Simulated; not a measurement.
## Al_Zn in ZnO (P6_3mc), charge +1

One charge state (+1) of a substitutional impurity in ZnO (P6_3mc), run in a cell of 72 host atoms with 1 Zn taken out and 1 Al put in.

Main program and level: unnamed code; plane-wave PAW DFT, PBE; relaxation and single points of a defect supercell at fixed charge in a uniform background.

## (1) Starting point

The cell holds 72 atoms: 35 Zn, 36 O and 1 Al. Cell: a = 9.840 Å, b = 9.840 Å, c = 10.588 Å, α = 90.0°, β = 90.0°, γ = 120.0°. It derives from ZnO (space group P6_3mc). Nearest the centre at fractional (0.444, 0.556, 0.001): Al34 at 0.00 Å, O16 at 2.00 Å, O48 at 2.00 Å, O40 at 2.00 Å, O35 at 2.01 Å, Zn13 at 3.25 Å, Zn45 at 3.25 Å, Zn9 at 3.25 Å. The cell carries charge +1.

As a file:

```xyz
72
Lattice="9.8399 0.0000 0.0000 -4.9199 8.5216 0.0000 0.0000 0.0000 10.5879" Properties=species:S:1:pos:R:3 pbc="T T T"
Zn    1.6400    0.9468    2.6547
Zn    0.0000    1.8937    0.0077
O     0.0000    1.8937    2.0146
O     1.6400    0.9468    4.6616
Zn    1.6400    0.9468    7.9487
Zn    0.0000    1.8937    5.3017
O     0.0000    1.8937    7.3085
O     1.6400    0.9468    9.9555
Zn    0.0000    3.7874    2.6547
Zn   -1.6400    4.7342    0.0077
O    -1.6400    4.7342    2.0146
O     0.0000    3.7874    4.6616
Zn    0.0000    3.7874    7.9487
Zn   -1.6400    4.7342    5.3017
O    -1.6400    4.7342    7.3085
O     0.0000    3.7874    9.9555
Zn   -1.6400    6.6279    2.6547
Zn   -3.2800    7.5747    0.0077
O    -3.2800    7.5747    2.0146
O    -1.6400    6.6279    4.6616
Zn   -1.6400    6.6279    7.9487
Zn   -3.2800    7.5747    5.3017
O    -3.2800    7.5747    7.3085
O    -1.6400    6.6279    9.9555
Zn    4.9199    0.9468    2.6547
Zn    3.2800    1.8937    0.0077
O     3.2800    1.8937    2.0146
O     4.9199    0.9468    4.6616
Zn    4.9199    0.9468    7.9487
Zn    3.2800    1.8937    5.3017
O     3.2800    1.8937    7.3085
O     4.9199    0.9468    9.9555
Zn    3.2800    3.7874    2.6547
Al    1.6400    4.7342    0.0077
O     1.6400    4.7342    2.0146
O     3.2800    3.7874    4.6616
Zn    3.2800    3.7874    7.9487
Zn    1.6400    4.7342    5.3017
O     1.6400    4.7342    7.3085
O     3.2800    3.7874    9.9555
Zn    1.6400    6.6279    2.6547
Zn    0.0000    7.5747    0.0077
O     0.0000    7.5747    2.0146
O     1.6400    6.6279    4.6616
Zn    1.6400    6.6279    7.9487
Zn    0.0000    7.5747    5.3017
O     0.0000    7.5747    7.3085
O     1.6400    6.6279    9.9555
Zn    8.1999    0.9468    2.6547
Zn    6.5599    1.8937    0.0077
O     6.5599    1.8937    2.0146
O     8.1999    0.9468    4.6616
Zn    8.1999    0.9468    7.9487
Zn    6.5599    1.8937    5.3017
O     6.5599    1.8937    7.3085
O     8.1999    0.9468    9.9555
Zn    6.5599    3.7874    2.6547
Zn    4.9199    4.7342    0.0077
O     4.9199    4.7342    2.0146
O     6.5599    3.7874    4.6616
Zn    6.5599    3.7874    7.9487
Zn    4.9199    4.7342    5.3017
O     4.9199    4.7342    7.3085
O     6.5599    3.7874    9.9555
Zn    4.9199    6.6279    2.6547
Zn    3.2800    7.5747    0.0077
O     3.2800    7.5747    2.0146
O     4.9199    6.6279    4.6616
Zn    4.9199    6.6279    7.9487
Zn    3.2800    7.5747    5.3017
O     3.2800    7.5747    7.3085
O     4.9199    6.6279    9.9555
```

The host's dielectric constants go in as inputs: (5.21, 5.21, 5.27) for the electrons alone, (10.46, 10.46, 11.47) with the ions, from a response run on this crystal (DFPT, PBE) at that run's own cell.

The cell's shortest repeat is 9.8 Å.

## (2) Relaxation, PBE

Each atom starts 0.03 Å or so off its site in a random direction: a symmetric start keeps its symmetry, and would miss off-centre moves and Jahn–Teller distortions. Forces are taken at the zone centre alone. The cell holds 1 electron fewer than the neutral one, with a uniform background that keeps it neutral on the whole.

File qp1.relax_smeared/input.yaml:

```yaml
crystal:
  lattice:
    - [3.27996292, 0.0, 0.0]
    - [-1.63998146, 2.84053121, 0.0]
    - [0.0, 0.0, 5.29396839]
  atoms:
    - { symbol: Zn, position: [0.66666667, 0.33333333, 0.50145862] }
    - { symbol: Zn, position: [0.33333333, 0.66666667, 0.00145862] }
    - { symbol: O, position: [0.33333333, 0.66666667, 0.38054138] }
    - { symbol: O, position: [0.66666667, 0.33333333, 0.88054138] }
  supercell: [3, 3, 2]
  defects: [{ substitution: { at: 33, symbol: Al } }]
total_charge: 1
basis:
  ecutwfc: 420
  xc_grid: 2
hamiltonian:
  xc: pbe
  pseudopotentials: { kind: paw, paw: { folder: soft_1 } }
kpoints:
  mp_grid: { grid: [1, 1, 1] }
scf:
  occupations: { method: fermi_dirac, width: 0.01 }
  max_iter: 80
output:
  forces: true
  charged_corrections:
    epsilon: [5.21, 5.21, 5.27]
    static_epsilon: [10.46, 10.46, 11.47]
relax:
  f_tol: 0.008
  max_steps: 80
  random_displacement: { amplitude: 0.03, seed: 5 }
checkpoint:
  write: "../qp1.relax_smeared.run"
  compress: false
  write_wavefunctions: true
  write_every: 100000
```

Started as:

```console
$ dft run input.yaml --threads 4 --pin off --max-ram 7536MiB --backend cpu --events-out ev --progress --plain --runs-dir out
```

Numbers of over 12 decimals in the logs are rounded to 6 here.

The program printed:

```text
[... repeated set-up lines and file paths are left out, and long positions are rounded to six places ...]
Engine: dft, aarch64-unknown-linux-gnu
Pseudopotentials: kind: paw
Pseudopotential: Zn, paw, valence charge 12, recommended cutoff 420 eV (normal), soft_1/Zn.paw
Pseudopotential: O, paw, valence charge 6, recommended cutoff 420 eV (normal), soft_1/O.paw
Pseudopotential: Al, paw, valence charge 3, recommended cutoff 420 eV (normal), soft_1/Al.paw
Functional definition: PBE
  parameter kappa = 0.804
  parameter beta = 0.066725
  exchange = pbe_x(kappa = kappa, mu = beta*pi^2/3)
  correlation = pbe_c(beta = beta)
Crystal: 72 atoms, lattice volume = 887.815 Å³
Basis set: ecut = 420 eV, 17399 PW (Γ), exchange–correlation on 144×144×144 points (8 copies of the dense FFT grid, shifted against one another)
Bands: 391, of which v1, the nominal top of the filled ones, is band 319 counted from 1 (318 counted from 0)
Symmetry: 1 space group operations
k-points: 1
Non-local potential: Zn, projectors of the file, l = 0: 2, l = 1: 2, l = 2: 3, l = 3: 1
Non-local potential: O, projectors of the file, l = 0: 2, l = 1: 2, l = 2: 1
Non-local potential: Al, projectors of the file, l = 0: 2, l = 1: 2, l = 2: 1
PAW form: soft (Blöchl's): semilocal exchange-correlation on the pseudo side does not see the compensation charge
PAW one-centre angular grid: Zn, 590 points (default); XC on 64 Gauss nodes
PAW one-centre angular grid: O, 110 points (default); XC on 64 Gauss nodes
PAW one-centre angular grid: Al, 110 points (default); XC on 64 Gauss nodes
Initial density: superposition of atomic densities (chi_scale 0.1, normalization cell, long waves kept (reshape's long-wave potential 0.24 eV rms))
Initial wavefunctions: pseudopotential atomic-orbital guess
Functional: x = pbe(κ = 0.804, μ = 0.219515), c = pbe(β = 0.066725)
SCF iter   1: F=—  HF=-137174.259462 eV  |F-HF|=—  |Δ(HF+E_count)|=         —  Δρ=1.16e-1  dr2=6.73e1  ethr=3.10e-3  ⟨swp⟩=6.0  Hψ=1548  notcnv=0  defer=49
preconditioner: auto → Resta (q_TF=auto, 2.582 Å⁻¹)  ε∞=6.3  [insulator: Δε(μ)=1.191 eV  Ē_g=13.669 eV  σ=0.010 eV  W_gap=1.00  n_scr=242 (ndim 8)  ℏωp=31.5 eV  f_vac=0.001  D(μ)=0.00/eV (n_scr^D=0)  ε∞_Penn≈6.3]
SCF iter   2: F=—  HF=-137155.569303 eV  |F-HF|=—  |Δ(HF+E_count)|=    1.87e1  Δρ=2.49e-2  dr2=6.51e0  ethr=3.10e-3  ⟨swp⟩=3.0  Hψ=751  notcnv=0  defer=63
SCF iter   3: F=—  HF=-137152.990527 eV  |F-HF|=—  |Δ(HF+E_count)|=    2.58e0  Δρ=1.89e-2  dr2=3.78e0  ethr=1.02e-3  ⟨swp⟩=2.0  Hψ=742  notcnv=0  defer=63
SCF iter   4: F=—  HF=-137152.650066 eV  |F-HF|=—  |Δ(HF+E_count)|=   3.40e-1  Δρ=8.68e-3  dr2=5.36e-1  ethr=5.92e-4  ⟨swp⟩=3.0  Hψ=629  notcnv=0  defer=63
SCF iter   5: F=—  HF=-137152.773301 eV  |F-HF|=—  |Δ(HF+E_count)|=   1.23e-1  Δρ=2.51e-3  dr2=6.93e-2  ethr=8.40e-5  ⟨swp⟩=3.0  Hψ=749  notcnv=0  defer=63
SCF iter   6: F=—  HF=-137152.769352 eV  |F-HF|=—  |Δ(HF+E_count)|=   3.95e-3  Δρ=1.08e-3  dr2=9.68e-3  ethr=1.09e-5  ⟨swp⟩=3.0  Hψ=663  notcnv=0  defer=63
SCF iter   7: F=—  HF=-137152.772752 eV  |F-HF|=—  |Δ(HF+E_count)|=   3.40e-3  Δρ=8.92e-4  dr2=4.02e-3  ethr=1.52e-6  ⟨swp⟩=3.0  Hψ=622  notcnv=0  defer=63
SCF iter   8: F=—  HF=-137152.770809 eV  |F-HF|=—  |Δ(HF+E_count)|=   1.94e-3  Δρ=2.69e-4  dr2=4.58e-4  ethr=6.30e-7  ⟨swp⟩=2.0  Hψ=619  notcnv=0  defer=63
SCF iter   9: F=—  HF=-137152.771954 eV  |F-HF|=—  |Δ(HF+E_count)|=   1.15e-3  Δρ=5.75e-5  dr2=3.36e-5  ethr=7.18e-8  ⟨swp⟩=2.0  Hψ=655  notcnv=0  defer=63
SCF iter  10: F=—  HF=-137152.771956 eV  |F-HF|=—  |Δ(HF+E_count)|=   1.45e-6  Δρ=1.44e-5  dr2=2.15e-6  ethr=5.27e-9  ⟨swp⟩=2.0  Hψ=611  notcnv=0  defer=63
SCF iter  11: F=-137152.771955 eV  HF=-137152.771957 eV  |F-HF|=1.92e-6  |Δ(HF+E_count)|=   1.72e-6  Δρ=1.66e-5  dr2=1.28e-6  ethr=2.51e-10  ⟨swp⟩=4.0  Hψ=1308  notcnv=0
SCF 1 converged in 11 iterations: F = -137152.771955 eV  dr2 = 1.28e-6
  greatest PAW one-centre occupation: 0.988 electrons in one spin orbital (limit 2), on the Zn atom at site 57 (counted from 0), in its partial waves of l = 2
relax step   1: F+E_penalty+E_count = -137152.77195533 eV  Δ(F+E_penalty+E_count) = +0.000e0 eV  max|allowed force component| = 2.969e0 eV/Å  Δτ_max = 0.0000 Å  (11 SCF iters, dr2 threshold 1.60e-6 eV, accepted)
[... the SCF cycles and remarks between the steps are left out from here to the last step ...]
relax step   2: F+E_penalty+E_count = -137153.82265919 eV  Δ(F+E_penalty+E_count) = -1.051e0 eV  max|allowed force component| = 1.940e0 eV/Å  Δτ_max = 0.1080 Å  (6 SCF iters, dr2 threshold 1.00e-4 eV, accepted)
relax step   3: F+E_penalty+E_count = -137154.26458059 eV  Δ(F+E_penalty+E_count) = -4.419e-1 eV  max|allowed force component| = 1.457e0 eV/Å  Δτ_max = 0.1690 Å  (7 SCF iters, dr2 threshold 1.00e-4 eV, accepted)
relax step   4: F+E_penalty+E_count = -137154.38414415 eV  Δ(F+E_penalty+E_count) = -1.196e-1 eV  max|allowed force component| = 1.996e-1 eV/Å  Δτ_max = 0.0739 Å  (6 SCF iters, dr2 threshold 1.00e-4 eV, accepted)
relax step   5: F+E_penalty+E_count = -137154.38906195 eV  Δ(F+E_penalty+E_count) = -4.918e-3 eV  max|allowed force component| = 7.131e-3 eV/Å  Δτ_max = 0.0154 Å  (6 SCF iters, dr2 threshold 2.49e-6 eV, accepted)
iter 1 solved again at ethr=8.10e-11 eV; its pass at ethr=3.10e-3 eV (dr2=5.17e-7 eV) is discarded
SCF iter   1: F=—  HF=-137154.388549 eV  |F-HF|=—  |Δ(HF+E_count)|=         —  Δρ=9.22e-6  dr2=5.26e-7  ethr=8.10e-11  ⟨swp⟩=3.0  Hψ=1606  notcnv=0  defer=63
SCF iter   2: F=—  HF=-137154.389062 eV  |F-HF|=—  |Δ(HF+E_count)|=   5.13e-4  Δρ=4.38e-6  dr2=2.53e-7  ethr=8.10e-11  ⟨swp⟩=3.0  Hψ=872  notcnv=0  defer=63
SCF iter   3: F=—  HF=-137154.389062 eV  |F-HF|=—  |Δ(HF+E_count)|=   3.20e-9  Δρ=2.67e-6  dr2=1.25e-7  ethr=3.97e-11  ⟨swp⟩=2.0  Hψ=600  notcnv=0  defer=63
SCF iter   4: F=-137154.389062 eV  HF=-137154.389062 eV  |F-HF|=1.35e-8  |Δ(HF+E_count)|=   1.59e-8  Δρ=1.84e-6  dr2=2.50e-8  ethr=1.00e-11  ⟨swp⟩=4.0  Hψ=1239  notcnv=0
SCF 6 converged in 4 iterations: F = -137154.389062 eV  dr2 = 2.50e-8
relax step   6: F+E_penalty+E_count = -137154.38906211 eV  Δ(F+E_penalty+E_count) = -1.540e-7 eV  max|allowed force component| = 7.142e-3 eV/Å  Δτ_max = 0.0000 Å  (4 SCF iters, accepted)
NSCF: frozen V_eff on 1 k-points
the band table was solved once a step of the walk had ended and its energy, with any forces and stress, was formed, with the checks that follow a solve (1318 applications of the Hamiltonian). They found nothing against the state; [...]
SCF converged after 4 iterations
Free energy (F): -137154.389062 eV
Harris-Foulkes:  -137154.389062 eV  (|F-HF|=1.35e-8)
Internal energy: -137154.389062 eV  (E = F + TS)
E sigma→0 (E₀):  -137154.389062 eV
Fermi energy:    7.023547 eV
--- Per-component energies (eV) ---
  E_band       = 851.133085
  E_kinetic    = 11174.911193
  E_local      = -79636.082742  (includes V_loc(G=0)·N_el)
  E_nonlocal   = 30787.143546
  E_hartree    = 29987.425388
  E_xc         = -5310.549417
  E_vxc        = -5039.190879  (∫ρ·V_xc dr)
  E_paw        = -72841.456648  (= ΣΔE_a)
  E_vpaw       = -16410.500980  (= ΣTr[D̂ρ^β])
  E_aug_tail   = 0.017842  (compensation charges beyond the density's cutoff)
  E_ewald      = -51315.798224
  E_smearing   = -0.000000  (= −TS)
  E_closure    = 0.000000  (closes the sum)
  E_deformation_potential = 13.546885  (in the stress; not in F)
  Σ components = -137154.389062   (vs F -137154.389062, Δ=0.00e0)
--- Forces (eV/Å), atoms counted from 1 ---
  atom   1  Zn    -0.00031129    -0.00010991     0.00160395
  atom   2  Zn    -0.00040391    -0.00322022     0.00031094
  [... 6 atoms left out ...]
  atom   9  Zn    -0.00367236    -0.00193729     0.00245259
  [... 3 atoms left out ...]
  atom  13  Zn    -0.00097335    -0.00078864    -0.00307710
  [... 2 atoms left out ...]
  atom  16  O      0.00503241     0.00281306    -0.00337074
  [... 17 atoms left out ...]
  atom  34  Al    -0.00001334     0.00033847    -0.00022342
  atom  35  O      0.00018793    -0.00014160     0.00451943
  [... 1 atom left out ...]
  atom  37  Zn     0.00118420    -0.00129660    -0.00230986
  [... 2 atoms left out ...]
  atom  40  O     -0.00495418     0.00348797    -0.00405209
  atom  41  Zn     0.00011029     0.00317966     0.00200943
  [... 3 atoms left out ...]
  atom  45  Zn     0.00008978     0.00180688    -0.00195231
  [... 2 atoms left out ...]
  atom  48  O      0.00008980    -0.00577316    -0.00357696
  [... 24 atoms left out ...]
  max |Σ_I F_I| component: 3.43e-4 eV/Å
--- Charged-cell corrections in eV (Makov–Payne, q = +1.000 e, ε = [10.460, 10.460, 11.470]) ---
  F (periodic)     = -137154.389062  (uncorrected; the corrections below are reported, never added to it)
  E_corr1          = +0.197995  (monopole, q²α_M/2ε̄L, of the cell on which ε is isotropic)
  F Makov-Payne    = -137154.191068  (F + E_corr1; no measured alignment; for a localised charge, not one spread in a band: unchecked)
  no potential alignment in this run, which stands beside a crystal: run the host's input off dft write-host-input, and read the two finished runs by dft place-levels (neither reads a slab, a wire or a sheet, whose cell leaves a vacuum)
--- Band table (eV) ---
  k-point 0: bands = ["-11.4274", "-10.9849", "-10.9017", "-10.9015", [... 383 left out ...] "15.4332", "15.4433", "15.4912", "15.4913"]
--- Relaxed structure (6 steps of the walk, 6 accepted, 0 SCFs on fresh bases) ---
  F+E_penalty+E_count = -137154.38906211 eV   max|allowed force component| = 7.142e-3 eV/Å
  atoms:
    - { symbol: Zn, position: [0.221901, 0.110457, 0.251541] }
    - { symbol: Zn, position: [0.111030, 0.220377, 0.001105] }
    [... 6 atoms left out ...]
    - { symbol: Zn, position: [0.220911, 0.443712, 0.249557] }
    [... 3 atoms left out ...]
    - { symbol: Zn, position: [0.223054, 0.444797, 0.749986] }
    [... 2 atoms left out ...]
    - { symbol: O, position: [0.242617, 0.454576, 0.945960] }
    [... 17 atoms left out ...]
    - { symbol: Al, position: [0.444414, 0.555464, 0.000453] }
    - { symbol: O, position: [0.444423, 0.555463, 0.171514] }
    [... 1 atom left out ...]
    - { symbol: Zn, position: [0.555104, 0.444810, 0.749962] }
    [... 2 atoms left out ...]
    - { symbol: O, position: [0.545306, 0.454563, 0.945954] }
    - { symbol: Zn, position: [0.556179, 0.778988, 0.249575] }
    [... 3 atoms left out ...]
    - { symbol: Zn, position: [0.555098, 0.776826, 0.749945] }
    [... 2 atoms left out ...]
    - { symbol: O, position: [0.545313, 0.757254, 0.945942] }
    [... 24 atoms left out ...]
```

Elapsed: 62 s, on 4 threads of Arm Neoverse V1, shared host; peak memory 1.4 GiB.

The steps of the relaxation:

```csv
step,energy less that of the first step (eV),largest force component (eV/Å)
1,0.0000,2.9695
2,-1.0507,1.9396
3,-1.4926,1.4568
4,-1.6122,0.1996
5,-1.6171,0.0071
6,-1.6171,0.0071
```

The atoms that moved most (Å, from the sites as typed, ahead of the random displacement, the mean shift of all atoms taken out):

```csv
atom,dx,dy,dz,length
O35,0.000,0.000,-0.195,0.195
O16,0.151,0.087,0.064,0.185
O48,0.000,-0.174,0.064,0.185
O40,-0.151,0.087,0.064,0.185
O12,0.010,0.006,-0.027,0.029
O44,0.000,-0.012,-0.026,0.029
O36,-0.010,0.006,-0.026,0.029
O31,0.002,0.015,0.014,0.020
```

The largest force component ends at 0.0071 eV/Å, within the tolerance of 0.008 eV/Å. The energy fell by 1.62 eV, counted from the randomly displaced start.

Neighbours of Al34 at the end:

```csv
atom,distance (Å)
O35,1.811
O40,1.814
O16,1.814
O48,1.814
Zn9,3.253
Zn41,3.254
Zn33,3.254
Zn13,3.254
Zn37,3.255
Zn45,3.255
O39,3.286
Zn42,3.289
Zn26,3.289
Zn58,3.289
Zn2,3.289
Zn66,3.289
```

(Continued in part 2 of 2.)

[Logs are printed without paths, hosts, clocks, repeated set-up lines and the standing remarks that a program may print on its own settings, such as how far it seeks lower states.]

[Hosts, paths, dates, database ids (printed as entryN), source tags and the programs' standing remarks are cut or masked in the printed files.]

[A defect's name tells the site on which it was built; relaxed atoms can leave that site.]

[For some hosts the program warned that the k-mesh of the response run may be too coarse for force constants and the static dielectric constant; such warnings are not shown here.]
